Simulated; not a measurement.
## Angle-resolved view of monolayer PrSbTe

How far below the vacuum do the levels of monolayer PrSbTe lie, and where along the normal do they sit? Spin–orbit coupling is left out of the bands unless a step names it.

Main program and level: unnamed code; DFT, LDA+U, plane-wave PAW, default files, scalar-relativistic.

In doubt: a part-filled 4f shell, where there is one, can sit in one of many states, so energies may not be the lowest and differences between runs may mislead; derivatives with an open 4f shell can jump between states, which bears on forces and vibrations.

**1. The starting structure**

The structure is tetragonal, space group P4/nmm (No. 129). The conventional cell has a = 4.368 Å, b = 4.368 Å, c = 9.650 Å, α = 90.00°, β = 90.00°, γ = 90.00°. Pr has 5 Te at 3.24 to 3.37 Å and 4 Sb at 3.44 Å nearest. Nearest to Te lie 5 Pr at 3.24 to 3.37 Å. Nearest to Sb lie 4 Sb at 3.09 Å and 4 Pr at 3.44 Å. Farther neighbours and most contacts between anions are not listed.

**2. The crystal that the slab is cut from**

The crystal itself, as given and without relaxation, is the reference for what the surface changes.

input.yaml

```yaml
crystal:
  lattice:
    - [4.36819175, 0.0, 0.0]
    - [0.0, 4.36819175, 0.0]
    - [0.0, 0.0, 9.64987136]
  atoms:
    - { symbol: Pr, position: [0.5, 0.0, 0.27524633], spin: 2.0 }
    - { symbol: Pr, position: [0.0, 0.5, 0.72475367], spin: 2.0 }
    - { symbol: Te, position: [0.5, 0.0, 0.62447133] }
    - { symbol: Te, position: [0.0, 0.5, 0.37552867] }
    - { symbol: Sb, position: [0.5, 0.5, 0.0] }
    - { symbol: Sb, position: [0.0, 0.0, 0.0] }
magnetization:
  spin_polarized: true
kpoints:
  mp_grid: { grid: [10, 10, 4] }
scf:
  occupations: { method: fermi_dirac, width: 0.05 }
  n_extra_bands: 12
hamiltonian:
  xc: lda
  pseudopotentials: { kind: paw }
  hubbard:
    projectors: ortho-atomic
    sites: [{ species: Pr, l: f, u_eff: 6 }]
output:
  forces: true
  stress: true
  dos:
    projected: true
    de: 0.05
    e_range: [-30, 12]
    nscf_kmesh: { grid: [12, 12, 6] }
```

Command:

```console
dft run input.yaml --threads 4 --pin off --max-ram 14336MiB --backend cpu --events-out ev --progress --plain --runs-dir out
```

Numbers of over 12 decimals in the logs are rounded to 6 here.

Log:

```text
scf.n_extra_bands = 12 over 44 filled bands (N_el = 88.0): the run solves 56 bands
Engine: dft, aarch64-unknown-linux-gnu
Pseudopotentials: kind: paw
Pseudopotential: Pr, paw, valence charge 13, recommended cutoff 420 eV (normal), Pr.paw
Pseudopotential: Te, paw, valence charge 16, recommended cutoff 420 eV (normal), Te.paw
Pseudopotential: Sb, paw, valence charge 15, recommended cutoff 420 eV (normal), Sb.paw
Functional definition: SPW92
  exchange = slater_x
  correlation = pw_c
Crystal: 6 atoms, lattice volume = 184.130 Å³
Basis set: ecut = 420 eV, 3625 PW (Γ)
Bands: 66, of which v1, the nominal top of the filled ones, is band 44 counted from 1 (43 counted from 0)
Symmetry: 16 space group operations
Space group: P4/nmm (ITA 129), of the structure as read, at distance tolerance 5.7e-5 Å
Magnetic group: BNS 129.411 (UNI 1071), of the structure as read, at distance tolerance 5.7e-5 Å
k-points: 63 of 400
Non-local potential: Pr, projectors of the file, l = 0: 3, l = 1: 2, l = 2: 2, l = 3: 3
Non-local potential: Te, projectors of the file, l = 0: 2, l = 1: 2, l = 2: 2, l = 3: 2
Non-local potential: Sb, projectors of the file, l = 0: 2, l = 1: 2, l = 2: 2, l = 3: 2
PAW form: soft (Blöchl's): semilocal exchange-correlation on the pseudo side does not see the compensation charge
PAW frozen core: Pr, regenerated for the run's functional, and the local potential with it (the file was generated under x = pbe(κ = 0.804, μ = 0.219515), c = pbe(β = 0.066725))
PAW frozen core: Te, regenerated for the run's functional, and the local potential with it (the file was generated under x = pbe(κ = 0.804, μ = 0.219515), c = pbe(β = 0.066725))
PAW frozen core: Sb, regenerated for the run's functional, and the local potential with it (the file was generated under x = pbe(κ = 0.804, μ = 0.219515), c = pbe(β = 0.066725))
PAW one-centre angular grid: Pr, 590 points (default); XC on 64 Gauss nodes
PAW one-centre angular grid: Te, 590 points (default); XC on 64 Gauss nodes
PAW one-centre angular grid: Sb, 590 points (default); XC on 64 Gauss nodes
Initial density: superposition of atomic densities (chi_scale 0.1, normalization cell, long waves kept (reshape's long-wave potential 0.12 eV rms))
Initial wavefunctions: pseudopotential atomic-orbital guess
Functional: x = slater, c = lda
SCF iter   1: F=—  HF=-39838.176631 eV  |F-HF|=—  |Δ(HF+E_count)|=         —  Δρ=3.18e-2 (↑3.18e-2 ↓3.13e-2)  dr2=1.64e1  dr2_m=7.90e-1  M=4.060 μB ∫|m|=4.290 μB  β_m=0.30  ethr=3.10e-3  ⟨swp⟩=5.6  Hψ=29986  notcnv=0  defer=459
preconditioner: auto → Kerker (q_TF=auto, 2.412 Å⁻¹)  [metal: Δε(μ)=0.005 eV  Ē_g=6.631 eV  σ=0.050 eV  W_gap=0.02  n_scr=38 (ndim 8)  ℏωp=15.5 eV  f_vac=0.000  D(μ)=1.50/eV (n_scr^D=2)]
spin=Collinear: Kerker preconditioning applied to the charge; magnetization (m = ρ↑ − ρ↓) channel mixes plain (no charge-response kernel on spin).
SCF iter   2: F=—  HF=-39836.395893 eV  |F-HF|=—  |Δ(HF+E_count)|=    1.78e0  Δρ=2.12e-2 (↑2.11e-2 ↓2.12e-2)  dr2=7.18e0  dr2_m=3.94e-1  M=4.027 μB ∫|m|=4.222 μB  β_m=0.54  ethr=3.10e-3  ⟨swp⟩=2.1  Hψ=11745  notcnv=0  defer=1
SCF iter   3: F=—  HF=-39835.178603 eV  |F-HF|=—  |Δ(HF+E_count)|=    1.22e0  Δρ=4.91e-3 (↑4.91e-3 ↓4.76e-3)  dr2=9.81e-1  dr2_m=9.56e-3  M=4.011 μB ∫|m|=4.185 μB  β_m=0.64  ethr=3.10e-3  ⟨swp⟩=3.7  Hψ=15976  notcnv=0  defer=4
SCF iter   4: F=—  HF=-39834.984173 eV  |F-HF|=—  |Δ(HF+E_count)|=   1.94e-1  Δρ=2.29e-3 (↑2.09e-3 ↓2.29e-3)  dr2=1.79e-1  dr2_m=3.88e-3  M=3.997 μB ∫|m|=4.176 μB  β_m=0.82  ethr=1.11e-3  ⟨swp⟩=3.3  Hψ=13196  notcnv=0  defer=1
SCF iter   5: F=—  HF=-39834.984570 eV  |F-HF|=—  |Δ(HF+E_count)|=   3.98e-4  Δρ=8.09e-4 (↑8.09e-4 ↓7.96e-4)  dr2=1.45e-2  dr2_m=4.87e-5  M=4.001 μB ∫|m|=4.186 μB  β_m=0.83  ethr=2.04e-4  ⟨swp⟩=3.2  Hψ=12425  notcnv=0
SCF iter   6: F=—  HF=-39834.993253 eV  |F-HF|=—  |Δ(HF+E_count)|=   8.68e-3  Δρ=5.36e-4 (↑5.36e-4 ↓3.33e-4)  dr2=3.03e-3  dr2_m=1.07e-4  M=4.007 μB ∫|m|=4.201 μB  β_m=0.91  ethr=1.64e-5  ⟨swp⟩=2.5  Hψ=14269  notcnv=0
SCF iter   7: F=—  HF=-39834.995787 eV  |F-HF|=—  |Δ(HF+E_count)|=   2.53e-3  Δρ=1.53e-4 (↑1.53e-4 ↓1.37e-4)  dr2=6.44e-4  dr2_m=7.82e-7  M=4.011 μB ∫|m|=4.212 μB  β_m=0.96  ethr=3.44e-6  ⟨swp⟩=2.0  Hψ=14068  notcnv=0
SCF iter   8: F=—  HF=-39834.995694 eV  |F-HF|=—  |Δ(HF+E_count)|=   9.26e-5  Δρ=7.66e-5 (↑7.66e-5 ↓4.45e-5)  dr2=2.72e-5  dr2_m=2.73e-6  M=4.010 μB ∫|m|=4.212 μB  β_m=0.98  ethr=7.32e-7  ⟨swp⟩=2.0  Hψ=13964  notcnv=0
Bands: 56, of which v1, the nominal top of the filled ones, is band 44 counted from 1 (43 counted from 0)
Initial density: handed on by an earlier stage of this run
SCF iter   1: F=—  HF=-39835.028059 eV  |F-HF|=—  |Δ(HF+E_count)|=         —  Δρ=2.11e-2 (↑2.11e-2 ↓3.67e-4)  dr2=1.31e-1  dr2_m=1.92e-1  M=3.957 μB ∫|m|=4.287 μB  ethr=1.14e-6  ⟨swp⟩=10.4  Hψ=45718  notcnv=0  defer=68
iteration 1: the SCF starts in the orbital order of the open f shells that the search before it chose, by its bands or by converging an SCF in each of two, with that order's moments; the next order that was found lies 8 meV higher
preconditioner: auto → Kerker (q_TF=auto, 2.412 Å⁻¹)  [metal: Δε(μ)=0.011 eV  Ē_g=6.992 eV  σ=0.050 eV  W_gap=0.06  n_scr=38 (ndim 8)  ℏωp=15.5 eV  f_vac=0.000  D(μ)=1.47/eV (n_scr^D=2)]
spin=Collinear: Kerker preconditioning applied to the charge; magnetization (m = ρ↑ − ρ↓) channel mixes plain (no charge-response kernel on spin).
SCF iter   2: F=—  HF=-39835.050019 eV  |F-HF|=—  |Δ(HF+E_count)|=   2.20e-2  Δρ=1.19e-3 (↑1.02e-3 ↓1.19e-3)  dr2=4.95e-2  dr2_m=3.53e-4  M=4.013 μB ∫|m|=4.223 μB  β_m=0.30  ethr=1.14e-6  ⟨swp⟩=6.9  Hψ=26230  notcnv=1
SCF iter   3: F=—  HF=-39835.047514 eV  |F-HF|=—  |Δ(HF+E_count)|=   2.51e-3  Δρ=8.70e-4 (↑7.54e-4 ↓8.70e-4)  dr2=3.29e-2  dr2_m=1.88e-4  M=4.015 μB ∫|m|=4.220 μB  β_m=0.65  ethr=1.14e-6  ⟨swp⟩=2.2  Hψ=10822  notcnv=0
SCF iter   4: F=—  HF=-39835.043178 eV  |F-HF|=—  |Δ(HF+E_count)|=   4.34e-3  Δρ=2.12e-4 (↑2.12e-4 ↓1.98e-4)  dr2=2.37e-3  dr2_m=4.88e-6  M=4.020 μB ∫|m|=4.212 μB  β_m=0.74  ethr=1.14e-6  ⟨swp⟩=3.3  Hψ=15667  notcnv=0  defer=2
SCF iter   5: F=—  HF=-39835.042844 eV  |F-HF|=—  |Δ(HF+E_count)|=   3.33e-4  Δρ=1.18e-4 (↑1.12e-4 ↓1.18e-4)  dr2=3.30e-4  dr2_m=3.03e-6  M=4.020 μB ∫|m|=4.213 μB  β_m=0.87  ethr=1.14e-6  ⟨swp⟩=2.1  Hψ=8514  notcnv=0  defer=5
SCF iter   6: F=—  HF=-39835.042783 eV  |F-HF|=—  |Δ(HF+E_count)|=   6.15e-5  Δρ=3.28e-5 (↑3.24e-5 ↓3.28e-5)  dr2=1.33e-5  dr2_m=1.46e-7  M=4.019 μB ∫|m|=4.214 μB  β_m=0.94  ethr=3.75e-7  ⟨swp⟩=2.0  Hψ=8764  notcnv=0  defer=6
SCF iter   7: F=—  HF=-39835.042781 eV  |F-HF|=—  |Δ(HF+E_count)|=   1.67e-6  Δρ=1.25e-5 (↑1.25e-5 ↓1.06e-5)  dr2=1.42e-6  dr2_m=2.88e-8  M=4.019 μB ∫|m|=4.214 μB  β_m=0.89  ethr=1.51e-8  ⟨swp⟩=2.6  Hψ=12207  notcnv=0  defer=14
SCF iter   8: F=—  HF=-39835.042781 eV  |F-HF|=—  |Δ(HF+E_count)|=   1.30e-7  Δρ=5.83e-6 (↑5.83e-6 ↓3.72e-6)  dr2=1.49e-7  dr2_m=8.65e-9  M=4.019 μB ∫|m|=4.214 μB  β_m=0.95  ethr=1.61e-9  ⟨swp⟩=2.0  Hψ=12502  notcnv=0  defer=14
SCF iter   9: F=-39835.042781 eV  HF=-39835.042781 eV  |F-HF|=3.29e-9  |Δ(HF+E_count)|=   8.35e-8  Δρ=1.79e-6 (↑1.79e-6 ↓1.05e-6)  dr2=1.58e-8  dr2_m=1.72e-9  M=4.019 μB ∫|m|=4.214 μB  ethr=1.14e-10  ⟨swp⟩=10.2  Hψ=33856  notcnv=0
SCF 1 converged in 9 iterations: F = -39835.042781 eV  dr2 = 1.58e-8
  greatest PAW one-centre occupation: 0.999 electrons in one spin orbital (limit 2), on the Te atom at site 3 (counted from 0), in its partial waves of l = 2
NSCF: frozen V_eff on 112 k-points
SCF converged after 17 iterations (8 of them in the search for the orbital order of the open f shells)
Magnetization: 4.0191 μB (46.0096 up, 41.9904 down)
Absolute magnetization: 4.2067 μB (∫|ρ↑−ρ↓|, with the PAW one-centre terms)
Spin contamination: 0.0402 ħ² per cell (⟨S²⟩ above its minimum at these occupations)
Per-site moments (μB) at R_I (Å): [(2.008826, 1.335189), (2.008826, 1.335189), (-0.024653, 1.335189), (-0.024653, 1.335189), (-0.012276, 1.274121), (-0.012276, 1.274121)]
Free energy (F): -39835.042781 eV
Harris-Foulkes:  -39835.042781 eV  (|F-HF|=3.29e-9)
Internal energy: -39835.029295 eV  (E = F + TS)
E sigma→0 (E₀):  -39835.036038 eV
Entropy (-TS):   -0.013486 eV (-2.248 meV/atom)
Fermi energy:    10.544586 eV
--- Per-component energies (eV) ---
  E_band       = -857.227971
  E_kinetic    = 1470.226260
  E_local      = -6657.954685  (includes V_loc(G=0)·N_el)
  E_nonlocal   = 248.033982
  E_hartree    = 3378.106120
  E_xc         = -970.819145
  E_vxc        = -898.981802  (∫ρ·V_xc dr)
  E_hubbard    = 0.525288  (on-site DFT+U / exact-exchange correction)
  E_vhub       = -11.444450  (the Hubbard potential's part of the band-sum identity)
  E_paw        = -28795.612916  (= ΣΔE_a)
  E_vpaw       = -1763.320279  (= ΣTr[D̂ρ^β])
  E_aug_tail   = -0.000396  (compensation charges beyond the density's cutoff)
  E_ewald      = -8511.149758
  E_core_change = 3.615955  (= ΣΔE_core)
  E_smearing   = -0.013486  (= −TS)
  E_closure    = -0.000000  (closes the sum)
  Σ components = -39835.042781   (vs F -39835.042781, Δ=0.00e0)
--- Forces (eV/Å), atoms counted from 1 ---
  atom   1  Pr    -0.00000000     0.00000000    -0.02816331
  atom   2  Pr     0.00000000     0.00000000     0.02816331
  atom   3  Te     0.00000000     0.00000000     0.02311897
  atom   4  Te    -0.00000000     0.00000000    -0.02311897
  atom   5  Sb    -0.00000000     0.00000000     0.00000000
  atom   6  Sb     0.00000000     0.00000000    -0.00000000
  max |Σ_I F_I| component: 6.94e-18 eV/Å
--- Stress (GPa, compression-positive) ---
       -4.164981      -0.000000      -0.000000
       -0.000000      -4.164981      -0.000000
       -0.000000      -0.000000      -4.327544
  P = ⅓ Tr σ = -4.2192 GPa (-42.192 kbar)
--- Band table (eV; the first three rows and the last of 126) ---
  k-point 0 ↑: bands = [... 40 lower, 8.9469, 8.9469, 9.7230, 10.1894, 10.1894, 10.4978, 10.7437, 12.0893, ... 8 higher]
  k-point 1 ↑: bands = [... 40 lower, 8.9110, 8.9110, 9.6586, 9.9519, 10.2037, 10.2037, 10.9026, 12.2855, ... 8 higher]
  k-point 2 ↑: bands = [... 40 lower, 8.8750, 8.8750, 9.2739, 9.6047, 10.2173, 10.2173, 11.0704, 12.3410, ... 8 higher]
  k-point 62 ↓: bands = [... 40 lower, 9.1369, 9.1369, 12.8428, 12.8428, 13.5018, 13.5018, 13.5023, 13.5023, ... 8 higher]
Occupation matrices written to <dir>
```

Wall time 2.8 min (4 threads of Arm Neoverse V1, shared host); peak memory 2 GiB; 11 min of CPU time.

Reading the cycles: dr2 is the Hartree energy of the density residual (eV), the measure of convergence; HF is the Harris–Foulkes estimate of the energy, which meets the free energy F at convergence.

This step gave:

```yaml
free_energy: -39835.0428 eV
energy_at_zero_smearing: -39835.0360 eV
smearing_term_ts: 0.01349 eV
fermi_energy: 10.54 eV
magnetization: 4.019 μB
absolute_magnetization: 4.207 μB
site_moments: 2.009, 2.009, -0.02465, -0.02465, -0.01228, -0.01228 μB
symmetry_operations: 16
pressure: -4.219 GPa
zero_of_energy: Fermi level
share_of_occupied_states_in_no_projected_shell: 0.0022 of the occupied states in the window
dos_at_the_fermi_level: 0.7084 states/eV/cell
```

Recipe: projected DOS times atomic cross section and asymmetry factor (unpolarised light, 54.7° from the beam), occupied states only, Fermi edge at 77 K, a Lorentzian width of 0.1 eV growing by 0.08 eV per eV of binding energy, and a resolution of 0.2 eV. Curves are cut 10 eV under the photon energy, above any shell that the free atom's threshold puts out of reach, or at the lower edge of the window: 11.2 eV at 21.2 eV, 30 eV at 100 eV, 30 eV at 1486.7 eV and 30 eV at 8047.8 eV. Matrix elements of the solid and inelastic losses aren't modelled, nor non-dipole terms, which matter above 3 keV.

Share of each shell in the spectrum's area (%), by photon energy:

| shell | 21.2 eV | 100 eV | 1486.7 eV | 8047.8 eV |
| --- | --- | --- | --- | --- |
| Pr 5p | 0.0 | 6.1 | 16.7 | 39.0 |
| Pr 5d | 36.4 | 0.5 | 2.2 | 1.4 |
| Pr 4f | 6.1 | 39.1 | 4.5 | 0.4 |
| Te 5s | 0.3 | 1.5 | 2.7 | 9.1 |
| Te 5p | 37.3 | 1.9 | 5.2 | 10.1 |
| Sb 5s | 0.2 | 1.3 | 2.3 | 7.7 |
| Sb 5p | 19.5 | 1.1 | 3.1 | 5.8 |
| Sb 4d | 0.0 | 48.5 | 63.1 | 26.1 |

Cross sections used, in Mb an electron:

| shell | 21.2 eV | 100 eV | 1486.7 eV | 8047.8 eV |
| --- | --- | --- | --- | --- |
| Pr 5p | - | 0.050 | 0.0016 | 4.3e-5 |
| Pr 5d | 2.7 | 0.0097 | 5.3e-4 | 3.8e-6 |
| Pr 4f | 0.48 | 0.89 | 0.0012 | 1.2e-6 |
| Te 5s | 0.034 | 0.042 | 8.4e-4 | 3.3e-5 |
| Te 5p | 1.4 | 0.020 | 6.2e-4 | 1.4e-5 |
| Sb 5s | 0.016 | 0.037 | 7.3e-4 | 2.8e-5 |
| Sb 5p | 0.97 | 0.016 | 5.0e-4 | 1.1e-5 |
| Sb 4d | - | 0.29 | 0.0043 | 2.1e-5 |

At this lattice the functional leaves a pressure of -4.2 GPa, which narrows the bands against the functional's own equilibrium. At the Fermi level the DOS is 0.71 states/eV a cell, and on the broadened curves Te 5p holds 51 % of the total there.

[end of part 1 of 4]

[Logs are printed without paths, hosts, clocks, repeated set-up lines and the standing remarks that a program may print on its own settings, such as how far it seeks lower states.]

[Hosts, paths, dates, database ids (printed as entryN), source tags and the programs' standing remarks are cut or masked in the printed files.]

[Maps of the electrostatic potential energy from the program leave out the sawtooth potential of an applied field or a dipole correction, so their vacuum need not be flat; work functions include it.]
